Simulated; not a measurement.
# Polarisability and absorbance of two-dimensional GeS, part 2 of 2

Aim: how much light one layer of GeS absorbs, and at which energies.

DFT, PBE, plane-wave PAW, default files, scalar-relativistic, independent-particle optical response without local fields.

So far: Set-up; Relaxation.

## Step 3: Ground state and bands

First the ground state: is it a metal or has it a gap?

This step: DFT, PBE, plane-wave PAW, default files, scalar-relativistic, ground state.

The cell differs from the one that the last finished run ended in (c 29.162 → 17.570 Å).

Contents of input.yaml:

```yaml
crystal:
  lattice:
    - [4.517239748, 0.0, 0.0]
    - [0.0, 3.64222924, 0.0]
    - [0.0, 0.0, 17.57]
  atoms:
    - { symbol: Ge, position: [-0.0034404572, 0.0, 0.5730922142] }
    - { symbol: Ge, position: [0.4965595428, 0.5, 0.4269077858] }
    - { symbol: S, position: [0.1334404572, 0.0, 0.4396974523] }
    - { symbol: S, position: [0.6334404572, 0.5, 0.5603025477] }
kpoints:
  mp_grid: { grid: [6, 7, 1] }
  band_path:
    path:
      - [0.0, 0.0, 0.0]
      - [-0.5, 0.0, 0.0]
      - [-0.5, -0.5, 0.0]
      - [0.0, -0.5, 0.0]
      - [0.0, 0.0, 0.0]
      - [-0.5, -0.5, 0.0]
    npoints: 12
scf:
  occupations: { method: fermi_dirac, width: 0.05 }
  n_extra_bands: 8
hamiltonian:
  xc: pbe
  pseudopotentials: { kind: paw }
output:
  forces: true
  stress: true
  populations: true
  write_bands: true
```

On the command line:

```console
dft run input.yaml --threads 4 --pin off --max-ram 8192MiB --backend cpu --events-out ev --progress --plain --runs-dir out
```

Numbers of over 12 decimals in the logs are rounded to 6 here.

Log:

```text
[...]
Crystal: 4 atoms, lattice volume = 289.076 Å³
Basis set: ecut = 420 eV, 5649 PW (Γ), exchange–correlation on 64×50×240 points (8 copies of the dense FFT grid, shifted against one another)
Bands: 28, of which v1, the nominal top of the filled ones, is band 20 counted from 1 (19 counted from 0)
Symmetry: 4 space group operations
[...]
k-points: 16 of 42 (time reversal used)
[...]
SCF iter   1: F=—  HF=-10395.036722 eV  |F-HF|=—  |Δ(HF+E_count)|=         —  Δρ=1.30e-3  dr2=7.53e-3  ethr=1.77e-3  ⟨swp⟩=7.6  Hψ=2320  notcnv=0
[...]
SCF iter   7: F=-10395.036430 eV  HF=-10395.036430 eV  |F-HF|=3.36e-9  |Δ(HF+E_count)|=   1.73e-7  Δρ=1.12e-6  dr2=2.94e-9  ethr=2.50e-10  ⟨swp⟩=11.0  Hψ=2010  notcnv=0
SCF 1 converged in 7 iterations: F = -10395.036430 eV  dr2 = 2.94e-9
[...]
NSCF: frozen V_eff on 61 k-points
SCF converged after 7 iterations
Free energy (F): -10395.036430 eV
[...]
Internal energy: -10395.036430 eV  (E = F + TS)
E sigma→0 (E₀):  -10395.036430 eV
Fermi energy:    -0.709227 eV
[...]
--- Forces (eV/Å), atoms counted from 1 ---
  atom   1  Ge     0.00313917     0.00000000     0.00109091
  atom   2  Ge     0.00313917     0.00000000    -0.00109091
  atom   3  S     -0.00314354     0.00000000     0.00036403
  atom   4  S     -0.00314354     0.00000000    -0.00036403
  max |Σ_I F_I| component: 8.74e-6 eV/Å
--- Stress (GPa, compression-positive) ---
        0.015570       0.000000       0.000000
        0.000000       0.007841       0.000000
        0.000000       0.000000       0.001198
  P = ⅓ Tr σ = 0.0082 GPa (0.082 kbar)
--- Band table (eV; the first three rows and the last of 16) ---
  k-point 0: bands = [... 16 lower, -4.3153, -3.0122, -3.0043, -1.6040, 0.2851, 1.3783, 1.9460, 2.8608, ... 4 higher]
  k-point 1: bands = [... 16 lower, -4.5669, -3.4257, -2.7416, -1.6991, 0.4595, 1.5497, 2.1504, 2.5692, ... 4 higher]
  k-point 2: bands = [... 16 lower, -4.2747, -3.6199, -2.5529, -2.0384, 0.4443, 0.9529, 1.8604, 1.8667, ... 4 higher]
  k-point 15: bands = [... 16 lower, -4.8509, -4.8509, -2.6607, -2.6607, 1.9859, 1.9859, 2.9053, 2.9053, ... 4 higher]
--- Löwdin populations: 4 sites ---
  site symbol       q [e]
     0     Ge     13.7331
     1     Ge     13.7331
     2      S      6.1879
     3      S      6.1879
  spilling = 0.003947 (of n_electrons = 40.000000)
```

Elapsed: 5.5 s, on 4 threads of Intel Xeon Platinum 8488C (Sapphire Rapids), shared host; peak memory 0.75 GiB.

Reading the cycles: dr2 is the Hartree energy of the density residual (eV), the measure of convergence; HF is the Harris–Foulkes estimate of the energy, which meets the free energy F at convergence.

Read-outs, printed or worked out from the files:

| Item | Value |
| --- | --- |
| free energy | -10395.0364 eV |
| Fermi energy | -0.7092 eV |
| gap by band count | 1.804 eV |
| electrons | 40 |
| symmetry operations | 4 |
| gap on the path | 1.783 eV |
| least direct gap on the path | 1.889 eV |

There is a gap, 1.78 eV on the path, so no carriers' term is needed.

Electronic bands along the path, in eV, zero at the Fermi level; v1 is the highest filled band, c1 the lowest empty one:

```
  point     v4     v3     v2     v1    c1    c2    c3    c4
      Γ  -3.61  -2.30  -2.29  -0.90  0.99  2.09  2.65  3.57
halfway  -3.36  -2.38  -1.58  -1.33  1.60  1.68  2.26  3.09
      X  -2.79  -2.79  -1.28  -1.28  1.53  1.53  2.93  2.93
halfway  -3.24  -3.24  -1.70  -1.70  2.45  2.45  3.31  3.31
      S  -4.41  -4.41  -1.94  -1.94  2.68  2.68  3.70  3.70
halfway  -3.68  -3.68  -1.88  -1.88  1.79  1.79  3.18  3.18
      Y  -3.01  -3.01  -1.89  -1.89  1.07  1.07  2.09  2.09
halfway  -3.68  -2.89  -1.87  -1.22  1.38  1.52  2.82  2.83
      Γ  -3.61  -2.30  -2.29  -0.90  0.99  2.09  2.65  3.57
halfway  -3.50  -2.74  -1.92  -1.38  1.71  2.20  2.28  3.60
      S  -4.41  -4.41  -1.94  -1.94  2.68  2.68  3.70  3.70
```

## Step 4: Spectrum

The spectrum is a sum over vertical transitions between filled and empty bands at the fixed density, so many empty bands are needed.

This step: DFT, PBE, plane-wave PAW, default files, scalar-relativistic, independent-particle optical response without local fields.

input.yaml, the sections that differ from step 3:

```yaml
kpoints:
  mp_grid: { grid: [6, 7, 1] }
scf:
  occupations: { method: fixed }
output:
  optics:
    e_range: [0, 10]
    de: 0.05
    sigma: 0.15
    nscf_kmesh: { grid: [10, 14, 1] }
    bands: { spectra_wanted_up_to: 10 }
# crystal, hamiltonian: as in step 3
```

Log:

```text
[...]
Crystal: 4 atoms, lattice volume = 289.076 Å³
Basis set: ecut = 420 eV, 5649 PW (Γ)
Bands: 24, of which v1, the nominal top of the filled ones, is band 20 counted from 1 (19 counted from 0)
Symmetry: 4 space group operations
[...]
k-points: 16 of 42 (time reversal used)
[...]
SCF iter   1: F=—  HF=-10395.036433 eV  |F-HF|=—  |Δ(HF+E_count)|=         —  Δρ=1.29e-3  dr2=7.19e-3  ethr=1.77e-3  ⟨swp⟩=5.1  Hψ=1495  notcnv=0  defer=30
[...]
SCF iter   9: F=-10395.036411 eV  HF=-10395.036411 eV  |F-HF|=7.28e-12  |Δ(HF+E_count)|=  1.73e-10  Δρ=4.44e-8  dr2=5.34e-12  ethr=1.00e-12  ⟨swp⟩=5.3  Hψ=1719  notcnv=0
SCF 1 converged in 9 iterations: F = -10395.036411 eV  dr2 = 5.34e-12
[...]
output.optics: what the bands over the 53 summed would add to eps1, eps2 and the energy-loss function is held between a lower and an upper bound (8 Lanczos steps). eps1, eps2 and their loss function (loss_summed_bands) are given on every row as the summed bands alone make them. Along an axis, on a row where the two bounds hold the loss function to about 1 % of the greater of itself and 0.5 % of |1/eps|, its cell (loss_completed) is given, with the completed eps1 and eps2 that it is formed of (a cell that is left empty reads nan in the table and null in the record). The two bounds hold it so along every axis on all 201 rows up to 10.000 eV. [rest of the remark cut]
SCF converged after 9 iterations
Free energy (F): -10395.036411 eV
[...]
Internal energy: -10395.036411 eV  (E = F + TS)
E sigma→0 (E₀):  -10395.036411 eV
Fermi energy:    -1.603960 eV
[...]
--- Band table (eV; the first three rows and the last of 16) ---
  k-point 0: bands = [... 16 lower, -4.3153, -3.0121, -3.0042, -1.6040, 0.2853, 1.3783, 1.9461, 2.8608]
  k-point 1: bands = [... 16 lower, -4.5668, -3.4257, -2.7415, -1.6991, 0.4597, 1.5497, 2.1504, 2.5694]
  k-point 2: bands = [... 16 lower, -4.2747, -3.6198, -2.5529, -2.0384, 0.4443, 0.9531, 1.8605, 1.8668]
  k-point 15: bands = [... 16 lower, -4.8508, -4.8508, -2.6606, -2.6606, 1.9859, 1.9859, 2.9054, 2.9054]
```

Wall time 30 s (4 threads); peak memory 1.5 GiB.

This step gave:

* static polarisability along x: 4.447 Å
* onset (0.5 % absorbance, or the direct gap if higher): 1.889 eV
* strongest absorbance peak: 4.387 eV
* peak absorbance: 18.14 %
* least direct gap on the mesh: 1.889 eV
* bands summed: 53
* spectra valid up to: 13.93 eV
* program's estimate of the k-sum error in Im epsilon: 0.1 %
* electrons in the f-sum: 17.95

The absorbance of the free sheet has structure finer than the step of the table below, so its rows give means over 0.5 eV, whole bins alone (the curve runs from 0 to 10 eV). Peaks (eV: height): E ∥ x 4.40: 18.1, 9.20: 8.13; E ∥ y 4.90: 19.9, 5.70: 17.2.

Table of absorbance of the free sheet by photon energy; means over each step:

```
photon energy (eV)  E ∥ x (%)  E ∥ y (%)
               1.0          0          0
               1.5     0.0207     8.9e-5
               2.0       2.18     0.0671
               2.5       5.38       1.63
               3.0       10.4       10.5
               3.5       11.3       13.2
               4.0       15.0       18.0
               4.5       16.4       19.0
               5.0       15.0       18.4
               5.5       13.6       14.5
               6.0       10.7       12.5
               6.5       9.18       8.31
               7.0       9.59       7.76
               7.5       8.00       7.46
               8.0       5.84       6.48
               8.5       4.63       5.44
               9.0       7.85       6.16
               9.5       7.03       6.38
```

The Im polarisability per area has structure finer than the step of the table below, so its rows give means over 0.25 eV, whole bins alone (the curve runs from 0 to 10 eV). Peaks (eV: height): E ∥ x 2.950: 7.00, 4.350: 8.02; E ∥ y 3.950: 9.56, 5.700: 5.80.

Im polarisability per area against photon energy; means over each step:

```
photon energy (eV)  E ∥ x (Å)  E ∥ y (Å)
              1.25          0          0
              1.50    0.00239          0
              1.75      0.274    0.00179
              2.00       1.63     0.0314
              2.25       3.34      0.207
              2.50       3.37      0.686
              2.75       4.93       3.84
              3.00       6.52       6.59
              3.25       5.48       6.70
              3.50       5.64       6.79
              3.75       6.56       7.54
              4.00       7.14       9.21
              4.25       7.32       8.49
              4.50       7.16       8.39
              4.75       5.56       7.91
              5.00       5.78       7.57
              5.25       5.12       5.18
              5.50       4.59       4.64
              5.75       3.87       5.40
              6.00       3.10       3.67
              6.25       2.74       2.60
              6.50       2.42       2.19
              6.75       2.30       1.95
              7.00       2.39       1.85
              7.25       2.35       1.95
              7.50       1.77       1.67
              7.75       1.55       1.52
              8.00       1.25       1.39
              8.25      0.812       1.12
              8.50      0.834       1.01
              8.75       1.33       1.25
              9.00       1.49       1.15
              9.25       1.47       1.05
              9.50       1.28       1.18
              9.75       1.01       1.04
```

The Re polarisability per area by photon energy:

```
photon energy (eV)  E ∥ x (Å)  E ∥ y (Å)
               0.0       4.45       4.28
               0.5       4.54       4.35
               1.0       4.85       4.57
               1.5       5.62       5.01
               2.0       7.51       5.94
               2.5       6.21       8.21
               3.0       4.40       7.06
               3.5       4.12       5.02
               4.0       2.06       2.94
               4.5     -0.731      0.178
               5.0     -0.680      -2.39
               5.5      -1.81      -1.55
               6.0      -2.13      -3.61
               6.5      -1.72      -2.50
               7.0      -1.33      -1.80
               7.5      -1.85      -1.86
               8.0      -1.71      -1.69
               8.5     -0.757      -1.22
               9.0     -0.855      -1.34
               9.5      -1.18      -1.17
              10.0     -0.840      -1.21
```

## Step 5: Static response with local fields

A static field by perturbation theory: the induced potential is included, and the Born charges come with it.

This step: DFT, PBE, plane-wave PAW, default files, scalar-relativistic, static field response by perturbation theory with local fields.

input.yaml, the sections that differ from step 4:

```yaml
crystal:
  lattice:
    - [4.517239748, 0.0, 0.0]
    - [0.0, 3.64222924, 0.0]
    - [0.0, 0.0, 17.57]
  atoms:
    - { symbol: Ge, position: [-0.0034404572, 0.0, 0.5730922142] }
    - { symbol: Ge, position: [0.4965595428, 0.5, 0.4269077858] }
    - { symbol: S, position: [0.1334404572, 0.0, 0.4396974523] }
    - { symbol: S, position: [0.6334404572, 0.5, 0.5603025477] }
  periodic: [true, true, false]
dielectric: {}
# kpoints, scf, hamiltonian: as in step 4
# output: removed
```

Log:

```text
[...]
Warning: crystal.symmetry: narrowed to the stabiliser of the run's FFT grids — unitary ops 4 → 2. A dielectric: run reduces its k-points by its symmetry operations and, unless it solves one direction alone, fills in the field directions that it does not solve by them, which is exact only for operations that map its FFT grids onto themselves: under any other, a row that it fills in would bear another direction's share of the grids' error, or an atom's Born charges a like atom's. Excluded: 2 operations. The run can therefore solve more perturbations, solve them on more k-points, or both, and cost more. [rest of the remark cut]
[...]
Crystal: 4 atoms, lattice volume = 476.094 Å³
Basis set: ecut = 420 eV, 9331 PW (Γ), exchange–correlation on 64×50×400 points (8 copies of the dense FFT grid, shifted against one another)
Bands: 24, of which v1, the nominal top of the filled ones, is band 20 counted from 1 (19 counted from 0)
Symmetry: 4 space group operations
k-points: 22 of 42 (irreducible under 1 space group operation, time reversal used)
[...]
SCF iter   1: F=—  HF=-10395.036956 eV  |F-HF|=—  |Δ(HF+E_count)|=         —  Δρ=1.01e-3  dr2=7.34e-3  ethr=1.77e-3  ⟨swp⟩=6.4  Hψ=2335  notcnv=0  defer=41
[...]
SCF iter   9: F=-10395.036429 eV  HF=-10395.036429 eV  |F-HF|=4.58e-10  |Δ(HF+E_count)|=   2.36e-9  Δρ=5.82e-8  dr2=2.20e-11  ethr=1.00e-12  ⟨swp⟩=9.5  Hψ=2196  notcnv=0
SCF 1 converged in 9 iterations: F = -10395.036429 eV  dr2 = 2.20e-11
[...]
DFPT response loops at Γ: preconditioner auto → none (the input reference at scf.mixing.eps_inf says where Resta's filter doesn't serve); β = 0.50; Broyden in place of MSR1
── the response to a field inside a basis, on 8×10×1 k-points: an SCF that follows is theirs, and a resumed run solves both again ──
Bands: 21, of which v1, the nominal top of the filled ones, is band 20 counted from 1 (19 counted from 0)
k-points: 20 of 80 (irreducible under 2 space group operations, time reversal used)
[...]
Eigensolver: Dense (20 Hₖ)
SCF iter   1: F=—  HF=-10395.027865 eV  |F-HF|=—  |Δ(HF+E_count)|=         —  Δρ=5.04e-5  dr2=3.53e-6  ethr=1.00e-1
[...]
SCF iter   4: F=-10395.027871 eV  HF=-10395.027871 eV  |F-HF|=8.32e-9  |Δ(HF+E_count)|=   5.86e-8  Δρ=9.78e-7  dr2=6.61e-9  ethr=1.59e-10
SCF 1 converged in 4 iterations: F = -10395.027871 eV  dr2 = 6.61e-9
[...]
SCF converged after 9 iterations
Free energy (F): -10395.036429 eV
[...]
Internal energy: -10395.036429 eV  (E = F + TS)
E sigma→0 (E₀):  -10395.036429 eV
Fermi energy:    -5.118888 eV
[...]
--- Band table (eV; the first three rows and the last of 22) ---
  k-point 0: bands = [... 16 lower, -7.8302, -6.5271, -6.5192, -5.1189, -3.2299, -2.1366, -1.5687, -0.6541]
  k-point 1: bands = [... 16 lower, -8.0818, -6.9406, -6.2565, -5.2140, -3.0555, -1.9652, -1.3645, -0.9444]
  k-point 2: bands = [... 16 lower, -7.7896, -7.1348, -6.0678, -5.5533, -3.0706, -2.5620, -1.6544, -1.6482]
  k-point 21: bands = [... 16 lower, -8.3658, -8.3658, -6.1756, -6.1756, -1.5290, -1.5290, -0.6096, -0.6096]
--- Dielectric response (ions clamped): 3 representative field directions + reference, inside a basis on a mesh of 80 k-points (Σ response iterations 18) ---
  ε∞ (high-frequency dielectric tensor):
        2.704415     0.000000     0.000000
        0.000000     2.715276     0.000000
        0.000000     0.000000     1.167152
  α∞ (the layer's polarisability for a field applied outside it; Å, Gaussian; ε∞ is over the cell's 28.937 Å):
        3.924802     0.000000     0.000000
        0.000000     3.949813     0.000000
        0.000000     0.000000     0.384905
  Born effective charges Z* (e; rows j = field, columns β = displacement):
    site 0:
         2.37023    0.00000   -0.79307
        -0.00000    2.78477    0.00000
         0.02518    0.00000    0.24063
    site 1:
         2.37023    0.00000    0.79307
        -0.00000    2.78477    0.00000
        -0.02518    0.00000    0.24063
    site 2:
        -2.37023    0.00000    1.24342
         0.00000   -2.78477    0.00000
         0.08884    0.00000   -0.24063
    site 3:
        -2.37023    0.00000   -1.24342
         0.00000   -2.78477    0.00000
        -0.08884    0.00000   -0.24063
  Z* charge neutrality: 5.589e-3 e pre-enforcement
  solved inside a basis spanned on kpoints, on 8×10×1 k-points, its susceptibility summed on 10×12×2: ε∞ is read to err by 7.8e-3, Z* by 1.9e-2 e (field_mesh: kpoints solves on kpoints); Z* is corrected for what the basis lacks
```

The job ended after 42 s (4 threads; peak memory 1.9 GiB; 2.6 min of CPU time).

Read-outs, printed or worked out from the files:

| Quantity | Value |
| --- | --- |
| static polarisability along x | 3.925 Å |

Polarisability per area with local fields (Å):

```
3.92 0.00 0.00
0.00 3.95 0.00
0.00 0.00 0.38
```

Diagonal elements. Born, by row:

```
atom  Z*xx (e)  Z*yy (e)  Z*zz (e)
 Ge1      2.37     2.785     0.241
 Ge2      2.37     2.785     0.241
  S3     -2.37    -2.785    -0.241
  S4     -2.37    -2.785    -0.241
```

The principal values of the polarisability per area with local fields are 0.38, 3.92 and 3.95 Å.

## Step 6: Outcome

```
gap on the path                                                   : 1.78 eV
least direct gap on the path                                      : 1.89 eV
static polarisability along x                                     : 4.45 Å
onset (0.5 % absorbance, or the direct gap if higher)             : 1.89 eV
strongest absorbance peak                                         : 4.39 eV
peak absorbance                                                   : 18.1 %
static polarisability along x (static response with local fields) : 3.92 Å
```

At this level (PBE, independent particles) the GeS sheet has a static in-plane polarisability of 4.45 Å (3.92 Å with local fields) and absorbs 4.8 % of green light at normal incidence (E ∥ x). The gap is indirect (1.78 eV), so absorption without phonons can begin only at the direct gap of 1.89 eV. Lines 0.15 eV wide carry a tail of absorption under the direct gap, past the threshold already at 1.81 eV. In the base run the highest peak of the absorbance is 18.1 % of normally incident light, at 4.39 eV (E ∥ x, up to 10 eV). With local fields and the functional's kernel the static response is 3.92 against 4.45 for independent particles (-12 %). In the base spectrum excitons and phonon-assisted transitions are missing, and so are local fields; PBE gaps are as a rule too small, which pulls the onset down and the polarisability up. In the base run ε includes the program's bounded estimate of what the bands above those summed add. In the base run the cell is 17.6 Å high, and the in-plane polarisability is (ε − 1) times that height over 4π; a run in another cell uses its own height.

[Logs are printed without paths, hosts, clocks, repeated set-up lines and the standing remarks that a program may print on its own settings, such as how far it seeks lower states.]

[Hosts, paths, dates, database ids (printed as entryN), source tags and the programs' standing remarks are cut or masked in the printed files.]
